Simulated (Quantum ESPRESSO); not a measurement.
# FePt3 (Isoferroplatinum): parallel and opposed starts, part 2 of 2

Wanted: the moments of FePt3 (Isoferroplatinum) and the energy of each order that was tried.

Quantum ESPRESSO 7.5; LDA; plane waves with GBRV 1.5 LDA potentials, no spin-orbit coupling.

So far, absolute magnetization (μB): step 2 (start 1: ferro +) 4.15.

## (3) Start 2: antiferro q=(0,1/2,1/2) +−

The cell is doubled to 8 atoms to hold this order. The wavevector q is in fractions of the reciprocal vectors of the crystal's primitive cell, as the cells of these inputs are built from it; moments change sign between cells as cos(2π q·R).

The input, pw.in:

```
&CONTROL
  calculation = 'scf'
  prefix = 'pwscf'
  outdir = './tmp'
  pseudo_dir = './pseudo'
  disk_io = 'nowf'
/
&SYSTEM
  ibrav = 0
  celldm(1) = 8
  nat = 8
  ntyp = 3
  ecutwfc = 40
  ecutrho = 280
  nbnd = 79
  occupations = 'smearing'
  smearing = 'fd'
  degauss = 0.00734986
  nspin = 2
  starting_magnetization(1) = 0.175
  starting_magnetization(2) = -0.175
  starting_magnetization(3) = 0
/
&ELECTRONS
  conv_thr = 1.6d-08
  electron_maxstep = 150
  mixing_beta = 0.3
/
ATOMIC_SPECIES
Fe1    55.8450 fe_lda_v1.5.uspp.F.UPF
Fe2    55.8450 fe_lda_v1.5.uspp.F.UPF
Pt    195.0840 pt_lda_v1.4.uspp.F.UPF
CELL_PARAMETERS alat
   0.9127377181942    0.0000000000000    0.0000000000000
   0.0000000000000    1.8254754363885    0.0000000000000
   0.0000000000000    0.9127377181942    0.9127377181942
ATOMIC_POSITIONS crystal
Fe1     0.0000000000    0.0000000000    0.0000000000
Fe2     0.0000000000    0.5000000000    0.0000000000
Pt      0.0000000000    0.0000000000    0.5000000000
Pt      0.0000000000    0.5000000000    0.5000000000
Pt      0.5000000000    0.7500000000    0.5000000000
Pt      0.5000000000    0.2500000000    0.5000000000
Pt      0.5000000000    0.2500000000    0.0000000000
Pt      0.5000000000    0.7500000000    0.0000000000
K_POINTS automatic
8 4 8 0 0 0
```

Run with:

```
> OMP_NUM_THREADS=1 mpirun -n 4 pw.x -nk 4 -in pw.in > pw.out
```

Log:

```text
[banner, memory and clock lines left out]
Program PWSCF v.7.5 starts

     Message from routine setup:
     using ibrav=0 with symmetry is DISCOURAGED, use correct ibrav instead

     bravais-lattice index     =            0
     lattice parameter (alat)  =       8.0000  a.u.
     unit-cell volume          =     778.6422 (a.u.)^3
     number of atoms/cell      =            8
     number of atomic types    =            3
     number of electrons       =       128.00
     number of Kohn-Sham states=           79
     kinetic-energy cutoff     =      40.0000  Ry
     charge density cutoff     =     280.0000  Ry
     scf convergence threshold =      1.6E-08
     mixing beta               =       0.3000
     number of iterations used =            8  plain     mixing
     Exchange-correlation=  SLA  PZ   NOGX NOGC
                           (   1   1   0   0   0   0   0)

     celldm(1)=   8.000000  celldm(2)=   0.000000  celldm(3)=   0.000000
     celldm(4)=   0.000000  celldm(5)=   0.000000  celldm(6)=   0.000000

     crystal axes: (cart. coord. in units of alat)
               a(1) = (   0.912738   0.000000   0.000000 )
               a(2) = (   0.000000   1.825475   0.000000 )
               a(3) = (   0.000000   0.912738   0.912738 )

     reciprocal axes: (cart. coord. in units 2 pi/alat)
               b(1) = (  1.095605  0.000000  0.000000 )
               b(2) = (  0.000000  0.547802 -0.547802 )
               b(3) = (  0.000000  0.000000  1.095605 )

     PseudoPot. # 1 for Fe read from file:
     fe_lda_v1.5.uspp.F.UPF
     Pseudo is Ultrasoft + core correction, Zval = 16.0

     PseudoPot. # 2 for Fe read from file:
     fe_lda_v1.5.uspp.F.UPF
     Pseudo is Ultrasoft + core correction, Zval = 16.0

     PseudoPot. # 3 for Pt read from file:
     pt_lda_v1.4.uspp.F.UPF
     Pseudo is Ultrasoft + core correction, Zval = 16.0

     atomic species   valence    mass     pseudopotential
     Fe1              16.00    55.84500     Fe( 1.00)
     Fe2              16.00    55.84500     Fe( 1.00)
     Pt               16.00   195.08400     Pt( 1.00)

     Starting magnetic structure
     atomic species   magnetization
     Fe1             0.175
     Fe2            -0.175
     Pt              0.000

     16 Sym. Ops., with inversion, found

   Cartesian axes

     site n.     atom                  positions (alat units)
         1        Fe1    tau(   1) = (   0.0000000   0.0000000   0.0000000  )
         2        Fe2    tau(   2) = (   0.0000000   0.9127377   0.0000000  )
         3        Pt     tau(   3) = (   0.0000000   0.4563689   0.4563689  )
         4        Pt     tau(   4) = (   0.0000000   1.3691066   0.4563689  )
         5        Pt     tau(   5) = (   0.4563689   1.8254754   0.4563689  )
         6        Pt     tau(   6) = (   0.4563689   0.9127377   0.4563689  )
         7        Pt     tau(   7) = (   0.4563689   0.4563689   0.0000000  )
         8        Pt     tau(   8) = (   0.4563689   1.3691066   0.0000000  )

     number of k points=    45  Fermi-Dirac smearing, width (Ry)=  0.0073
                       cart. coord. in units 2pi/alat
        k(    1) = (   0.0000000   0.0000000   0.0000000), wk =   0.0039062
        k(    2) = (   0.0000000   0.0000000   0.1369506), wk =   0.0156250
        k(    3) = (   0.0000000   0.0000000   0.2739012), wk =   0.0156250
        k(    4) = (   0.0000000   0.0000000   0.4108519), wk =   0.0156250
        k(    5) = (   0.0000000   0.0000000  -0.5478025), wk =   0.0039062
        [... 40 further k-points ...]

     Dense  grid:    61719 G-vectors     FFT dimensions: (  40,  80,  60)

     Smooth grid:    26573 G-vectors     FFT dimensions: (  30,  60,  45)

     Check: negative core charge=   -0.000015
     Generating pointlists ...
     new r_m :   0.2662 (alat units)  2.1298 (a.u.) for type    1
     new r_m :   0.2662 (alat units)  2.1298 (a.u.) for type    2
     new r_m :   0.2662 (alat units)  2.1298 (a.u.) for type    3

     Initial potential from superposition of free atoms

     starting charge     122.9999, renormalised to     128.0000

     negative rho (up, down):  5.575E-01 5.575E-01
     Starting wfcs are   98 randomized atomic wfcs

     Self-consistent Calculation

     iteration #  1     ecut=    40.00 Ry     beta= 0.30
     Davidson diagonalization with overlap
     ethr =  1.00E-02,  avg # of iterations =  2.0

     negative rho (up, down):  5.234E-01 5.234E-01

     total energy              =   -1756.80148320 Ry
     estimated scf accuracy    <      28.93554872 Ry

     total magnetization       =     0.00 Bohr mag/cell
     absolute magnetization    =     1.11 Bohr mag/cell

     iteration #  2     ecut=    40.00 Ry     beta= 0.30
     Davidson diagonalization with overlap
     ethr =  1.00E-02,  avg # of iterations =  3.6

     negative rho (up, down):  5.237E-01 5.237E-01

     total energy              =   -1762.70455322 Ry
     estimated scf accuracy    <      63.85317198 Ry

     total magnetization       =    -0.00 Bohr mag/cell
     absolute magnetization    =     0.22 Bohr mag/cell

     [... further iterations left out ...]

     iteration # 18     ecut=    40.00 Ry     beta= 0.30
     Davidson diagonalization with overlap
     ethr =  9.94E-11,  avg # of iterations =  1.5

     negative rho (up, down):  5.059E-01 5.059E-01

     total energy              =   -1765.54957886 Ry
     estimated scf accuracy    <       0.00000003 Ry

     total magnetization       =    -0.00 Bohr mag/cell
     absolute magnetization    =     6.86 Bohr mag/cell

     iteration # 19     ecut=    40.00 Ry     beta= 0.30
     Davidson diagonalization with overlap
     ethr =  2.51E-11,  avg # of iterations =  1.9

     negative rho (up, down):  5.059E-01 5.059E-01

     Magnetic moment per site  (integrated on atomic sphere of radius R)
     atom   1 (R=0.266)  charge= 14.7803  magn=  3.1835
     atom   2 (R=0.266)  charge= 14.7803  magn= -3.1835
     atom   3 (R=0.266)  charge= 13.9704  magn=  0.0000
     atom   4 (R=0.266)  charge= 13.9704  magn=  0.0000
     atom   5 (R=0.266)  charge= 13.9646  magn=  0.0000
     atom   6 (R=0.266)  charge= 13.9646  magn=  0.0000
     atom   7 (R=0.266)  charge= 13.9646  magn=  0.0000
     atom   8 (R=0.266)  charge= 13.9646  magn=  0.0000

     End of self-consistent calculation

     [... lines left out ...]
     the Fermi energy is    21.1580 ev

!    total energy              =   -1765.54957887 Ry
     estimated scf accuracy    <          4.3E-09 Ry
     smearing contrib. (-TS)   =      -0.01693293 Ry
     internal energy E=F+TS    =   -1765.53264594 Ry

     The total energy is F=E-TS. E is the sum of the following terms:
     one-electron contribution =    -370.11035405 Ry
     hartree contribution      =     288.99180921 Ry
     xc contribution           =    -398.47547100 Ry
     ewald contribution        =   -1285.93863010 Ry

     total magnetization       =    -0.00 Bohr mag/cell
     absolute magnetization    =     6.86 Bohr mag/cell

     convergence has been achieved in  19 iterations
```

Run time: 4.4 min. Hardware: 4 MPI ranks of Arm Neoverse V1, shared host; peak memory 1 GiB; 18 min of CPU time.

Spin moment in the atom's sphere by atom:

```tsv
atom	spin moment in the atom's sphere (μB)
Fe1	3.18
Fe2	-3.18
Pt3	0.00
Pt4	0.00
Pt5	0.00
Pt6	0.00
Pt7	0.00
Pt8	0.00
```

This step gave:

```yaml
smearing_term_ts: 0.2304 eV
magnetization: 0 μB
absolute_magnetization: 6.859 μB
final_state: antiferromagnetic
```

Spin density in the bc plane at fractional x = 0.000, with atoms of Fe and Pt within 0.2 Å of it.

Values in e/Å³, 8 rows by 16 columns, each cell a mean:
```
 3.6  2.0  0.2  0.0  0.0  0.0 -0.1 -0.9 -3.6 -2.0 -0.2  0.0  0.0  0.0  0.1  0.9
 0.1  0.4  0.2  0.0  0.0  0.0  0.0  0.0 -0.1 -0.4 -0.2  0.0  0.0  0.0  0.0  0.0
 0.0  0.0  0.0  0.0  0.0  0.0  0.0  0.0  0.0  0.0  0.0  0.0  0.0  0.0  0.0  0.0
 0.0  0.0  0.0  0.0  0.0  0.0  0.0  0.0  0.0  0.0  0.0  0.0  0.0  0.0  0.0  0.0
 0.0  0.0  0.0  0.0  0.0  0.0  0.0  0.0  0.0  0.0  0.0  0.0  0.0  0.0  0.0  0.0
 0.0  0.0  0.0  0.0  0.0  0.0  0.0  0.0  0.0  0.0  0.0  0.0  0.0  0.0  0.0  0.0
 0.1  0.0  0.0  0.0  0.0 -0.1 -0.6 -0.7 -0.1  0.0  0.0  0.0  0.0  0.1  0.6  0.7
 3.5  0.5  0.0  0.0  0.0 -0.1 -0.8 -4.2 -3.5 -0.5  0.0  0.0  0.0  0.1  0.8  4.2
```
Columns run along b (7.7 Å), rows up along c (5.5 Å). Atoms in or near the plane, at fractional coordinates: Fe at (0.00, 0.00), Fe at (0.50, 0.00), Pt at (0.00, 0.50), Pt at (0.50, 0.50).

Valence density in the bc plane at fractional x = 0.000, with atoms of Fe and Pt within 0.2 Å of it. It is the smooth field of the valence electrons, not physical close to the nuclei.

Ten even steps from '_' (-5 e/Å³) to '@' (22 e/Å³), each cell a mean:
```
@@%%--::::::::::::::++@@%%--::::::::::::::++
--++--::::::::::::::::--++--::::::::::::::::
::::::::::::::::::::::::::::::::::::::::::::
::::::::::::::::::::::::::::::::::::::::::::
::::::::::::::::::--::::::::::::::::::::--::
--::::::::::::::--====--::::::::::::::--====
----::::::::::::::==::----::::::::::::::==::
__----::::::::::::----__----::::::::::::----
======::::::::::::::--======::::::::::::::--
::----::::::::::::::::::----::::::::::::::::
::::::::::::::::::::::::::::::::::::::::::::
::::::::::::::::::::::::::::::::::::::::::::
::::::::::::::::::----::::::::::::::::::----
++::::::::::::::::++%%++::::::::::::::::++%%
@@++::::::::::::::==@@@@++::::::::::::::==@@
```
Columns run along b (7.7 Å), rows up along c (5.5 Å). Atoms in or near the plane, at fractional coordinates: Fe at (0.00, 0.00), Fe at (0.50, 0.00), Pt at (0.00, 0.50), Pt at (0.50, 0.50).

## (4) Run 3 (antiferro q=(0,0,1/2) +−)

The cell is doubled to 8 atoms to hold this order.

The input, pw.in:

```
&CONTROL
  calculation = 'scf'
  prefix = 'pwscf'
  outdir = './tmp'
  pseudo_dir = './pseudo'
  disk_io = 'nowf'
/
&SYSTEM
  ibrav = 0
  celldm(1) = 8
  nat = 8
  ntyp = 3
  ecutwfc = 40
  ecutrho = 280
  nbnd = 79
  occupations = 'smearing'
  smearing = 'fd'
  degauss = 0.00734986
  nspin = 2
  starting_magnetization(1) = 0.175
  starting_magnetization(2) = -0.175
  starting_magnetization(3) = 0
/
&ELECTRONS
  conv_thr = 1.6d-08
  electron_maxstep = 150
  mixing_beta = 0.3
/
ATOMIC_SPECIES
Fe1    55.8450 fe_lda_v1.5.uspp.F.UPF
Fe2    55.8450 fe_lda_v1.5.uspp.F.UPF
Pt    195.0840 pt_lda_v1.4.uspp.F.UPF
CELL_PARAMETERS alat
   0.9127377181942    0.0000000000000    0.0000000000000
   0.0000000000000    0.9127377181942    0.0000000000000
   0.0000000000000    0.0000000000000    1.8254754363885
ATOMIC_POSITIONS crystal
Fe1     0.0000000000    0.0000000000    0.0000000000
Fe2     0.0000000000    0.0000000000    0.5000000000
Pt      0.0000000000    0.5000000000    0.2500000000
Pt      0.0000000000    0.5000000000    0.7500000000
Pt      0.5000000000    0.0000000000    0.2500000000
Pt      0.5000000000    0.0000000000    0.7500000000
Pt      0.5000000000    0.5000000000    0.0000000000
Pt      0.5000000000    0.5000000000    0.5000000000
K_POINTS automatic
8 8 4 0 0 0
```

Log:

```text
     [... lines left out ...]
Program PWSCF v.7.5 starts
     [... lines left out ...]
     number of atoms/cell      =            8
     [... lines left out ...]
     number of electrons       =       128.00
     number of Kohn-Sham states=           79
     kinetic-energy cutoff     =      40.0000  Ry
     charge density cutoff     =     280.0000  Ry
     scf convergence threshold =      1.6E-08
     [... lines left out ...]
     16 Sym. Ops., with inversion, found
     [... lines left out ...]
     number of k points=    45  Fermi-Dirac smearing, width (Ry)=  0.0073
     [... lines left out ...]
     iteration # 21     ecut=    40.00 Ry     beta= 0.30
     [... lines left out ...]
     Magnetic moment per site  (integrated on atomic sphere of radius R)
     atom   1 (R=0.266)  charge= 14.7788  magn=  3.2012
     atom   2 (R=0.266)  charge= 14.7788  magn= -3.2012
     atom   3 (R=0.266)  charge= 13.9659  magn= -0.0000
     atom   4 (R=0.266)  charge= 13.9659  magn= -0.0000
     atom   5 (R=0.266)  charge= 13.9659  magn= -0.0000
     atom   6 (R=0.266)  charge= 13.9659  magn= -0.0000
     atom   7 (R=0.266)  charge= 13.9689  magn=  0.1417
     atom   8 (R=0.266)  charge= 13.9689  magn= -0.1418
     [... lines left out ...]
     the Fermi energy is    21.1500 ev
!    total energy              =   -1765.54676831 Ry
     estimated scf accuracy    <          3.6E-09 Ry
     smearing contrib. (-TS)   =      -0.01835163 Ry
     [... lines left out ...]
     total magnetization       =    -0.00 Bohr mag/cell
     absolute magnetization    =     7.06 Bohr mag/cell
     convergence has been achieved in  21 iterations
```

It took 3.9 min on 4 MPI ranks; peak memory 1 GiB.

Spin moment in the atom's sphere by atom:

```tsv
atom	spin moment in the atom's sphere (μB)
Fe1	3.20
Fe2	-3.20
Pt3	0.00
Pt4	0.00
Pt5	0.00
Pt6	0.00
Pt7	0.14
Pt8	-0.14
```

Read from the output:

```yaml
smearing_term_ts: 0.2497 eV
magnetization: 0 μB
absolute_magnetization: 7.06 μB
final_state: antiferromagnetic
```

## (5) Run 4, typed as no spin polarisation

The input, pw.in:

```
&CONTROL
  calculation = 'scf'
  prefix = 'pwscf'
  outdir = './tmp'
  pseudo_dir = './pseudo'
  disk_io = 'nowf'
/
&SYSTEM
  ibrav = 0
  celldm(1) = 8
  nat = 4
  ntyp = 2
  ecutwfc = 40
  ecutrho = 280
  nbnd = 42
  occupations = 'smearing'
  smearing = 'fd'
  degauss = 0.00734986
/
&ELECTRONS
  conv_thr = 8d-09
  electron_maxstep = 150
  mixing_beta = 0.3
/
ATOMIC_SPECIES
Fe     55.8450 fe_lda_v1.5.uspp.F.UPF
Pt    195.0840 pt_lda_v1.4.uspp.F.UPF
CELL_PARAMETERS alat
   0.9127377181942    0.0000000000000    0.0000000000000
   0.0000000000000    0.9127377181942    0.0000000000000
   0.0000000000000    0.0000000000000    0.9127377181942
ATOMIC_POSITIONS crystal
Fe      0.0000000000    0.0000000000    0.0000000000
Pt      0.0000000000    0.5000000000    0.5000000000
Pt      0.5000000000    0.0000000000    0.5000000000
Pt      0.5000000000    0.5000000000    0.0000000000
K_POINTS automatic
8 8 8 0 0 0
```

Log:

```text
     [... lines left out ...]
Program PWSCF v.7.5 starts
     [... lines left out ...]
     number of atoms/cell      =            4
     [... lines left out ...]
     number of electrons       =        64.00
     number of Kohn-Sham states=           42
     kinetic-energy cutoff     =      40.0000  Ry
     charge density cutoff     =     280.0000  Ry
     scf convergence threshold =      8.0E-09
     [... lines left out ...]
     48 Sym. Ops., with inversion, found
     [... lines left out ...]
     number of k points=    35  Fermi-Dirac smearing, width (Ry)=  0.0073
     [... lines left out ...]
     iteration # 20     ecut=    40.00 Ry     beta= 0.30
     [... lines left out ...]
     the Fermi energy is    21.0005 ev
!    total energy              =    -882.70681718 Ry
     estimated scf accuracy    <          1.8E-10 Ry
     smearing contrib. (-TS)   =      -0.02069751 Ry
     [... lines left out ...]
     convergence has been achieved in  20 iterations
```

Run time: 20 s. Hardware: 4 MPI ranks; peak memory 0.42 GiB.

Read from the output:

```
smearing term TS : 0.2816 eV
final state      : non-magnetic (no spin polarisation)
```

## (6) The states side by side

An order is kept where moments of 0.15 μB or more survive with the typed signs; meshes match where a doubled cell samples the same k points as the first cell.

Orders:

```tsv
start	final state	typed order kept	energy over the lowest (meV a seeded atom)	largest site moment (μB)	net moment (μB a cell of the first run)	mesh matched	CPU time (s)
ferro +	ferromagnetic	yes	89.71	3.145	4.025	yes	136.1
antiferro q=(0,1/2,1/2) +-	antiferromagnetic	yes	0	3.184	0	yes	1051
antiferro q=(0,0,1/2) +-	antiferromagnetic	yes	19.12	3.201	0	yes	944.6
no spin polarisation	non-magnetic	-	924.8	0	0	yes	78.3
```

## (7) A Heisenberg model

E = −Σ J e·e over ordered pairs of unit vectors, so each pair counts twice. As many shells are taken as there are differences of energy, so the couplings are solved for and no residual tests the model; further shells are folded in, and shells whose pairs keep their relative signs in all orders cancel and are not probed. Couplings from the energies:

```tsv
pair	distance (Å)	neighbours an atom	J (meV)
Fe-Fe	3.864	6	-4.78
Fe-Fe	5.465	12	-3.217
```

## (8) Results

| Quantity | Value |
| --- | --- |
| lowest state found | antiferromagnetic (from antiferro q=(0,1/2,1/2) +-) |
| largest site moment | 3.18 μB |
| next state with moments | antiferromagnetic, 19.1 meV a seeded atom higher |
| state without moments | 925 meV a seeded atom higher |
| J of the weightiest shell (Fe-Fe, 5.46 Å; E = −Σ J e·e, ordered pairs) | -3.22 meV |

What this shows: Forming the moments gains more than four times the spread of the orders, as local moments do. The smearing terms TS of the orders run from 115 to 154 meV a seeded atom, so the differences would change at a smaller width: an order with a larger TS is lowered more by the smearing. The largest moment changes by 1.8 % between the kept orders, as for well localised moments. This is the lowest of 4 collinear or spinless starts, no proof of the ground state. Energies are free energies at an electronic temperature of 1160 K, which lowers moments and differences where the moments are itinerant.

[Logs and program files are shortened in this print: banners, set-up blocks, solver, clock and traceback lines can be left out without a mark of their own.]

[Logs are printed without paths, hosts, clocks, repeated set-up lines and the standing remarks that a program may print on its own settings, such as how far it seeks lower states.]

[Hosts, paths, dates, database ids (printed as entryN), source tags and the programs' standing remarks are cut or masked in the printed files.]

[Where a cell is said to come from a database of computed structures, the database is the Materials Project.]
